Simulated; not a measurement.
**Magnetic state of TiFeH2 from several starts**

A self-consistent run ends on one state, which hangs on the start. Several orders of TiFeH2 are therefore started and their energies compared.

Program: an electronic-structure code. Level of theory: PBEsol; plane-wave spin-polarised DFT, collinear, default PAW files, self-consistent single point. Results are calculated unless marked as measured.

## 1. The structure

Symmetry: Cmmm, No. 65, orthorhombic system. Conventional cell: a = 6.144 Å, b = 7.026 Å, c = 2.784 Å, α = 90.00°, β = 90.00°, γ = 90.00°. Nearest to Ti lie 7 H at 1.99 to 2.09 Å. Nearest to Fe lie 5 H at 1.78 to 1.88 Å. Nearest to H lie 2 Fe at 1.78 Å and 4 Ti at 2.09 Å. H has 2 Fe at 1.81 Å and 4 Ti at 2.06 Å nearest. Nearest to H lie 4 Fe at 1.88 Å and 2 Ti at 1.99 Å. Farther neighbours are not listed.

Coordinates:

```cif
data_structure
_symmetry_space_group_name_H-M 'Cmmm'
_symmetry_Int_Tables_number 65
_cell_length_a 6.1438
_cell_length_b 7.0255
_cell_length_c 2.7836
_cell_angle_alpha 90.000
_cell_angle_beta 90.000
_cell_angle_gamma 90.000
_cell_volume 120.15
loop_
_atom_site_label
_atom_site_type_symbol
_atom_site_symmetry_multiplicity
_atom_site_Wyckoff_symbol
_atom_site_fract_x
_atom_site_fract_y
_atom_site_fract_z
_atom_site_occupancy
Ti1 Ti 4 j 0.50000 0.28311 0.50000 1
Fe1 Fe 4 g 0.29527 0.00000 0.00000 1
H1 H 4 e 0.25000 0.75000 0.00000 1
H2 H 2 a 0.00000 0.00000 0.00000 1
H3 H 2 c 0.50000 0.00000 0.50000 1
```

## 2. Run 1 (ferro ++)

The density is converged from the given moments; the state reached depends on that start.

All moments start parallel, the simplest order.

input.yaml

```yaml
crystal:
  lattice:
    - [3.071915, -3.512768, 0.0]
    - [3.071915, 3.512768, 0.0]
    - [0.0, 0.0, 2.78356]
  atoms:
    - { symbol: Ti, position: [0.216886, 0.783114, 0.5] }
    - { symbol: Ti, position: [0.783114, 0.216886, 0.5] }
    - { symbol: Fe, position: [0.295267, 0.295267, 0.0], spin: 2.8 }
    - { symbol: Fe, position: [0.704733, 0.704733, 0.0], spin: 2.8 }
    - { symbol: H, position: [0.5, 0.0, 0.0] }
    - { symbol: H, position: [0.0, 0.0, 0.0] }
    - { symbol: H, position: [0.0, 0.5, 0.0] }
    - { symbol: H, position: [0.5, 0.5, 0.5] }
magnetization:
  spin_polarized: true
kpoints:
  mp_grid: { grid: [8, 8, 14] }
hamiltonian:
  xc: pbesol
scf:
  occupations: { method: fermi_dirac, width: 0.1 }
checkpoint:
  write: ground.run
  compress: false
  write_wavefunctions: false
  write_every: 100000
```

Started as:

```console
$ dft run input.yaml --threads 4 --pin off --max-ram 8192MiB --backend cpu --events-out ev --progress --plain --runs-dir out
```

Numbers of over 12 decimals in the logs are rounded to 6 here.

The program printed:

```text
Engine: dft, x86_64-unknown-linux-gnu
Pseudopotentials: kind: paw
Pseudopotential: Ti, paw, valence charge 12, recommended cutoff 420 eV (normal), Ti.paw
Pseudopotential: Fe, paw, valence charge 16, recommended cutoff 420 eV (normal), Fe.paw
Pseudopotential: H, paw, valence charge 1, recommended cutoff 420 eV (normal), H.paw
Functional definition: PBEsol
  exchange = pbesol_x
  correlation = pbesol_c
Crystal: 8 atoms, lattice volume = 60.074 Å³
Basis set: ecut = 420 eV, 1149 PW (Γ)
Bands: 41, of which v1, the nominal top of the filled ones, is band 30 counted from 1 (29 counted from 0)
Symmetry: 8 space group operations
Space group: Cmmm (ITA 65), of the structure as read, at distance tolerance 3.9e-5 Å
Magnetic group: BNS 65.481 (UNI 579), of the structure as read, at distance tolerance 3.9e-5 Å
k-points: 168 of 896
Non-local potential: Ti, projectors of the file, l = 0: 3, l = 1: 2, l = 2: 3, l = 3: 1
Non-local potential: Fe, projectors of the file, l = 0: 3, l = 1: 2, l = 2: 3, l = 3: 1
Non-local potential: H, projectors of the file, l = 0: 2, l = 1: 1
PAW form: soft (Blöchl's): semilocal exchange-correlation on the pseudo side does not see the compensation charge
PAW frozen core: Ti, regenerated for the run's functional, and the local potential with it (the file was generated under x = pbe(κ = 0.804, μ = 0.219515), c = pbe(β = 0.066725))
PAW frozen core: Fe, regenerated for the run's functional, and the local potential with it (the file was generated under x = pbe(κ = 0.804, μ = 0.219515), c = pbe(β = 0.066725))
PAW one-centre angular grid: Ti, 590 points (default); XC on 64 Gauss nodes
PAW one-centre angular grid: Fe, 590 points (default); XC on 64 Gauss nodes
PAW one-centre angular grid: H, 110 points (default); XC on 64 Gauss nodes
Initial density: superposition of atomic densities (chi_scale 0.1, normalization cell, long waves kept (reshape's long-wave potential 0.04 eV rms))
Starting moments: Σ|m| = 5.6 μB on 2 of 8 sites
Initial wavefunctions: pseudopotential atomic-orbital guess
Functional: x = pbesol(κ = 0.804, μ = 0.123457), c = pbesol(β = 0.046)
SCF iter   1: F=—  HF=-13917.020569 eV  |F-HF|=—  |Δ(HF+E_count)|=         —  Δρ=2.18e-1 (↑2.18e-1 ↓3.94e-2)  dr2=2.61e1  dr2_m=6.58e0  M=1.843 μB ∫|m|=2.691 μB  β_m=0.30  ethr=3.10e-3  ⟨swp⟩=5.4  Hψ=44994  notcnv=0
Mixer restart at iter 1: flushing history
preconditioner: auto → Kerker (q_TF=auto, 2.728 Å⁻¹)  [metal: Δε(μ)=0.002 eV  Ē_g=6.188 eV  σ=0.100 eV  W_gap=0.00  n_scr=22 (ndim 8)  ℏωp=25.4 eV  f_vac=0.000  D(μ)=4.25/eV (n_scr^D=46)]
spin=Collinear: Kerker preconditioning applied to the charge; magnetization (m = ρ↑ − ρ↓) channel mixes plain (no charge-response kernel on spin).
SCF iter   2: F=—  HF=-13909.355321 eV  |F-HF|=—  |Δ(HF+E_count)|=    7.67e0  Δρ=8.60e-2 (↑8.60e-2 ↓6.39e-2)  dr2=1.40e0  dr2_m=2.83e0  M=1.833 μB ∫|m|=2.768 μB  β_m=0.37  ethr=3.10e-3  ⟨swp⟩=3.1  Hψ=32522  notcnv=0  defer=136
SCF iter   3: F=—  HF=-13909.669932 eV  |F-HF|=—  |Δ(HF+E_count)|=   3.15e-1  Δρ=5.39e-2 (↑4.82e-2 ↓5.39e-2)  dr2=4.78e-1  dr2_m=1.33e0  M=1.549 μB ∫|m|=2.526 μB  β_m=0.65  ethr=2.34e-3  ⟨swp⟩=2.8  Hψ=23526  notcnv=0  defer=147
SCF iter   4: F=—  HF=-13911.190722 eV  |F-HF|=—  |Δ(HF+E_count)|=    1.52e0  Δρ=3.66e-2 (↑6.07e-3 ↓3.66e-2)  dr2=1.11e0  dr2_m=1.98e-1  M=0.786 μB ∫|m|=1.649 μB  β_m=0.82  ethr=7.96e-4  ⟨swp⟩=3.6  Hψ=28535  notcnv=0  defer=147
SCF iter   5: F=—  HF=-13910.320634 eV  |F-HF|=—  |Δ(HF+E_count)|=   8.70e-1  Δρ=4.56e-2 (↑3.75e-2 ↓4.56e-2)  dr2=4.17e0  dr2_m=1.79e-2  M=0.039 μB ∫|m|=0.433 μB  β_m=0.92  ethr=7.96e-4  ⟨swp⟩=3.2  Hψ=32057  notcnv=0  defer=63  recentre
SCF iter   6: F=—  HF=-13911.126414 eV  |F-HF|=—  |Δ(HF+E_count)|=   8.06e-1  Δρ=1.01e-2 (↑1.01e-2 ↓2.96e-3)  dr2=3.52e-2  dr2_m=1.61e-2  M=0.551 μB ∫|m|=1.125 μB  β_m=0.81  ethr=7.96e-4  ⟨swp⟩=3.3  Hψ=29373  notcnv=0  defer=55
SCF iter   7: F=—  HF=-13911.114208 eV  |F-HF|=—  |Δ(HF+E_count)|=   1.22e-2  Δρ=3.44e-3 (↑3.14e-3 ↓3.44e-3)  dr2=7.24e-4  dr2_m=5.77e-3  M=0.526 μB ∫|m|=1.045 μB  β_m=0.91  ethr=5.87e-5  ⟨swp⟩=2.5  Hψ=27516  notcnv=0  defer=53
SCF iter   8: F=—  HF=-13911.114389 eV  |F-HF|=—  |Δ(HF+E_count)|=   1.82e-4  Δρ=2.52e-3 (↑2.52e-3 ↓6.24e-4)  dr2=2.68e-3  dr2_m=1.31e-3  M=0.457 μB ∫|m|=0.875 μB  β_m=0.95  ethr=1.21e-6  ⟨swp⟩=2.0  Hψ=23726  notcnv=0  defer=53
SCF iter   9: F=—  HF=-13911.114605 eV  |F-HF|=—  |Δ(HF+E_count)|=   2.16e-4  Δρ=9.77e-4 (↑9.77e-4 ↓6.92e-4)  dr2=1.14e-4  dr2_m=3.78e-4  M=0.399 μB ∫|m|=0.728 μB  β_m=0.98  ethr=1.21e-6  ⟨swp⟩=2.0  Hψ=20411  notcnv=0  defer=53
[...]
SCF 1 converged in 18 iterations: F = -13911.114776 eV  dr2 = 4.49e-10
  greatest PAW one-centre occupation: 1.000 electrons in one spin orbital (limit 2), on the Fe atom at site 3 (counted from 0), in its partial waves of l = 1
Symmetry: 4 space group operations
k-points: 168 of 896 (time reversal used)
Initial density: read from a saved state, or passed on in memory by an earlier SCF of this step, an earlier step, the calling program or the single point that the run made first
Starting moments: Σ|m| = 5.6 μB on 2 of 8 sites; this step starts from the density that it was given
Initial wavefunctions: those read from a saved state, or passed on in memory by an earlier step or the calling program
[...]
preconditioner: auto → Kerker (q_TF=auto, 2.728 Å⁻¹)  [metal: Δε(μ)=0.001 eV  Ē_g=5.546 eV  σ=0.100 eV  W_gap=0.00  n_scr=22 (ndim 8)  ℏωp=25.4 eV  f_vac=0.000  D(μ)=5.69/eV (n_scr^D=74)]
spin=Collinear: Kerker preconditioning applied to the charge; magnetization (m = ρ↑ − ρ↓) channel mixes plain (no charge-response kernel on spin).
[...]
SCF 2 converged in 8 iterations: F = -13911.119317 eV  dr2 = 7.68e-10
  greatest PAW one-centre occupation: 1.001 electrons in one spin orbital (limit 2), on the Fe atom at site 2 (counted from 0), in its partial waves of l = 1
[...]
preconditioner: auto → Kerker (q_TF=auto, 2.728 Å⁻¹)  [metal: Δε(μ)=0.002 eV  Ē_g=5.572 eV  σ=0.100 eV  W_gap=0.01  n_scr=22 (ndim 8)  ℏωp=25.4 eV  f_vac=0.000  D(μ)=5.64/eV (n_scr^D=70)]
spin=Collinear: Kerker preconditioning applied to the charge; magnetization (m = ρ↑ − ρ↓) channel mixes plain (no charge-response kernel on spin).
[...]
SCF 3 converged in 2 iterations: F = -13911.119317 eV  dr2 = 2.12e-9
Starting moments: Σ|m| = 12 μB on 4 of 8 sites
[...]
preconditioner: auto → Kerker (q_TF=auto, 2.728 Å⁻¹)  [metal: Δε(μ)=0.001 eV  Ē_g=6.442 eV  σ=0.100 eV  W_gap=0.00  n_scr=22 (ndim 8)  ℏωp=25.4 eV  f_vac=0.000  D(μ)=4.71/eV (n_scr^D=56)]
spin=Collinear: Kerker preconditioning applied to the charge; magnetization (m = ρ↑ − ρ↓) channel mixes plain (no charge-response kernel on spin).
[...]
spin-set hold released at iteration 9 (site moments contracting): the magnetisation degrees of freedom join the quasi-Newton model from the next iteration; the mixer history was flushed
[...]
SCF iter  18: F=—  HF=-13911.114764 eV  |F-HF|=—  |Δ(HF+E_count)|=   6.12e-5  Δρ=3.11e-4 (↑2.97e-4 ↓3.11e-4)  dr2=1.53e-4  dr2_m=1.01e-5  M=0.276 μB ∫|m|=0.449 μB  β_m=0.92  ethr=4.91e-7  ⟨swp⟩=2.0  Hψ=19835  notcnv=0  defer=51
SCF iter  19: F=—  HF=-13911.114781 eV  |F-HF|=—  |Δ(HF+E_count)|=   1.63e-5  Δρ=4.30e-4 (↑3.77e-4 ↓4.30e-4)  dr2=4.45e-4  dr2_m=2.94e-6  M=0.249 μB ∫|m|=0.413 μB  β_m=0.86  ethr=2.55e-7  ⟨swp⟩=2.0  Hψ=17217  notcnv=0  defer=51  recentre
SCF iter  20: F=—  HF=-13911.114769 eV  |F-HF|=—  |Δ(HF+E_count)|=   1.13e-5  Δρ=1.91e-4 (↑1.63e-4 ↓1.91e-4)  dr2=7.20e-5  dr2_m=1.70e-6  M=0.232 μB ∫|m|=0.389 μB  β_m=0.93  ethr=2.55e-7  ⟨swp⟩=1.5  Hψ=15217  notcnv=0  defer=51
SCF iter  21: F=—  HF=-13911.114774 eV  |F-HF|=—  |Δ(HF+E_count)|=   4.37e-6  Δρ=4.61e-5 (↑4.61e-5 ↓2.10e-5)  dr2=3.03e-6  dr2_m=1.19e-7  M=0.212 μB ∫|m|=0.363 μB  β_m=0.97  ethr=1.20e-7  ⟨swp⟩=2.0  Hψ=16979  notcnv=0  defer=53
SCF iter  22: F=—  HF=-13911.114774 eV  |F-HF|=—  |Δ(HF+E_count)|=   8.18e-7  Δρ=4.99e-5 (↑4.99e-5 ↓2.65e-5)  dr2=4.23e-6  dr2_m=8.58e-8  M=0.216 μB ∫|m|=0.371 μB  β_m=0.97  ethr=5.05e-9  ⟨swp⟩=2.0  Hψ=18711  notcnv=0  defer=53
SCF iter  23: F=—  HF=-13911.114776 eV  |F-HF|=—  |Δ(HF+E_count)|=   1.34e-6  Δρ=1.69e-5 (↑1.69e-5 ↓1.48e-5)  dr2=1.80e-7  dr2_m=6.23e-8  M=0.228 μB ∫|m|=0.391 μB  β_m=0.86  ethr=5.05e-9  ⟨swp⟩=2.0  Hψ=23598  notcnv=0  defer=53
SCF iter  24: F=—  HF=-13911.114777 eV  |F-HF|=—  |Δ(HF+E_count)|=   7.19e-7  Δρ=4.05e-5 (↑3.91e-5 ↓4.05e-5)  dr2=4.19e-6  dr2_m=2.47e-8  M=0.248 μB ∫|m|=0.426 μB  β_m=0.86  ethr=1.67e-10  ⟨swp⟩=4.0  Hψ=40240  notcnv=0
iter 25 did not close the SCF: its close was put off for a magnetic moment that had not settled (scf_convergence_deferred on its scf_iter line)
SCF iter  25: F=-13911.114776 eV  HF=-13911.114776 eV  |F-HF|=8.63e-9  |Δ(HF+E_count)|=   4.11e-8  Δρ=2.93e-6 (↑2.12e-6 ↓2.93e-6)  dr2=9.84e-9  dr2_m=1.29e-9  M=0.242 μB ∫|m|=0.417 μB  β_m=0.93  ethr=1.67e-10  ⟨swp⟩=1.0  Hψ=41077  notcnv=0
SCF iter  26: F=-13911.114776 eV  HF=-13911.114776 eV  |F-HF|=8.30e-9  |Δ(HF+E_count)|=  9.70e-10  Δρ=1.98e-6 (↑1.69e-6 ↓1.98e-6)  dr2=8.42e-9  dr2_m=5.99e-11  M=0.242 μB ∫|m|=0.417 μB  ethr=1.64e-11  ⟨swp⟩=1.0  Hψ=33229  notcnv=0
SCF 4 converged in 26 iterations: F = -13911.114776 eV  dr2 = 8.42e-9
WARN: the starting moments were not kept: 1 of 2 ended reversed and 1 kept their direction, counting a site from 0.1 of the cell's largest site moment. The largest reversed, site 3 (counted from 0, in the order of the report's site_moments_mub), started with +2.8 μB and closes at -5.2e-1 μB in its sphere. The net magnetisation is 4.7e-5 μB in size, at most 0.1 of the 5.6 μB that the starting moments add up to as vect [...]
SCF converged after 2 iterations
Stability not told: the lowest value that the SCF's own minimisation read on its close, 8.6e-2 (residual 4.7e-3), is positive but too near zero to vouch for directions that it does not look along: no lower mode is shown, and none is ruled out
Magnetization: 0.0000 μB (30.0000 up, 30.0000 down)
Absolute magnetization: 1.3885 μB (∫|ρ↑−ρ↓|, with the PAW one-centre terms)
Spin contamination: 0.2471 ħ² per cell (⟨S²⟩ above its minimum at these occupations)
Per-site moments (μB) at R_I (Å): [(-6.692532293368677e-6, 0.820474), (-6.692532293356336e-6, 0.820474), (0.522538, 0.733535), (-0.522473, 0.733535), (-6.355600794918312e-8, 0.733535), (-1.8084406635400713e-7, 0.748304), (-6.355600806875428e-8, 0.733535), (-3.707586012310111e-7, 0.773833)]
Free energy (F): -13911.119317 eV
Harris-Foulkes:  -13911.119317 eV  (|F-HF|=1.99e-9)
Internal energy: -13910.936843 eV  (E = F + TS)
E sigma→0 (E₀):  -13911.028080 eV
Entropy (-TS):   -0.182474 eV (-22.809 meV/atom)
Fermi energy:    15.812539 eV
--- Per-component energies (eV) ---
  E_band       = -737.652606
  E_kinetic    = 1316.020486
  E_local      = -6232.337599  (includes V_loc(G=0)·N_el)
  E_nonlocal   = 456.810651
  E_hartree    = 2628.879701
  E_xc         = -469.792573
  E_vxc        = -601.089544  (∫ρ·V_xc dr)
  E_paw        = -4714.188307  (= ΣΔE_a)
  E_vpaw       = -934.815291  (= ΣTr[D̂ρ^β])
  E_aug_tail   = -0.002952  (compensation charges beyond the density's cutoff)
  E_ewald      = -6896.963422
  E_core_change = 0.637172  (= ΣΔE_core)
  E_smearing   = -0.182474  (= −TS)
  E_closure    = 0.000000  (closes the sum)
  Σ components = -13911.119317   (vs F -13911.119317, Δ=0.00e0)
--- Band table (eV; the first three rows and the last of 336) ---
  k-point 0 ↑: bands = [... 26 lower, 14.8764, 15.1936, 15.3979, 15.6427, 15.7675, 15.8624, 16.6097, 17.2744, ... 7 higher]
  k-point 1 ↑: bands = [... 26 lower, 14.9211, 15.1178, 15.3960, 15.6050, 15.8569, 15.9352, 16.5876, 17.2196, ... 7 higher]
  k-point 2 ↑: bands = [... 26 lower, 14.8811, 15.0586, 15.3693, 15.5206, 16.0869, 16.1018, 16.5588, 17.0344, ... 7 higher]
  k-point 167 ↓: bands = [... 26 lower, 14.4390, 14.7894, 15.8757, 16.4431, 16.5176, 16.6525, 16.9628, 17.3744, ... 7 higher]
```

Wall time 2.9 min (4 threads of AMD EPYC 7R32 (Zen 2), shared host); peak memory 2.6 GiB.

The column dr2 measures how far the density is from self-consistency, as an energy; F and HF (Harris–Foulkes) agree once it is small.

Site moment by atom:

| atom | site moment (μB) |
| --- | --- |
| Ti1 | 0.000 |
| Ti2 | 0.000 |
| Fe3 | 0.523 |
| Fe4 | -0.522 |
| H5 | 0.000 |
| H6 | 0.000 |
| H7 | 0.000 |
| H8 | 0.000 |

The run ends antiferromagnetic, with moments up to 0.523 μB; some typed moments turned over.

(Part 1 of 2 ends here.)

[Logs and program files are shortened in this print: banners, set-up blocks, solver, clock and traceback lines can be left out without a mark of their own.]

[Logs are printed without paths, hosts, clocks, repeated set-up lines and the standing remarks that a program may print on its own settings, such as how far it seeks lower states.]

[Hosts, paths, dates, database ids (printed as entryN), source tags and the programs' standing remarks are cut or masked in the printed files.]

[Where a cell is said to come from a database of computed structures, the database is the Materials Project.]
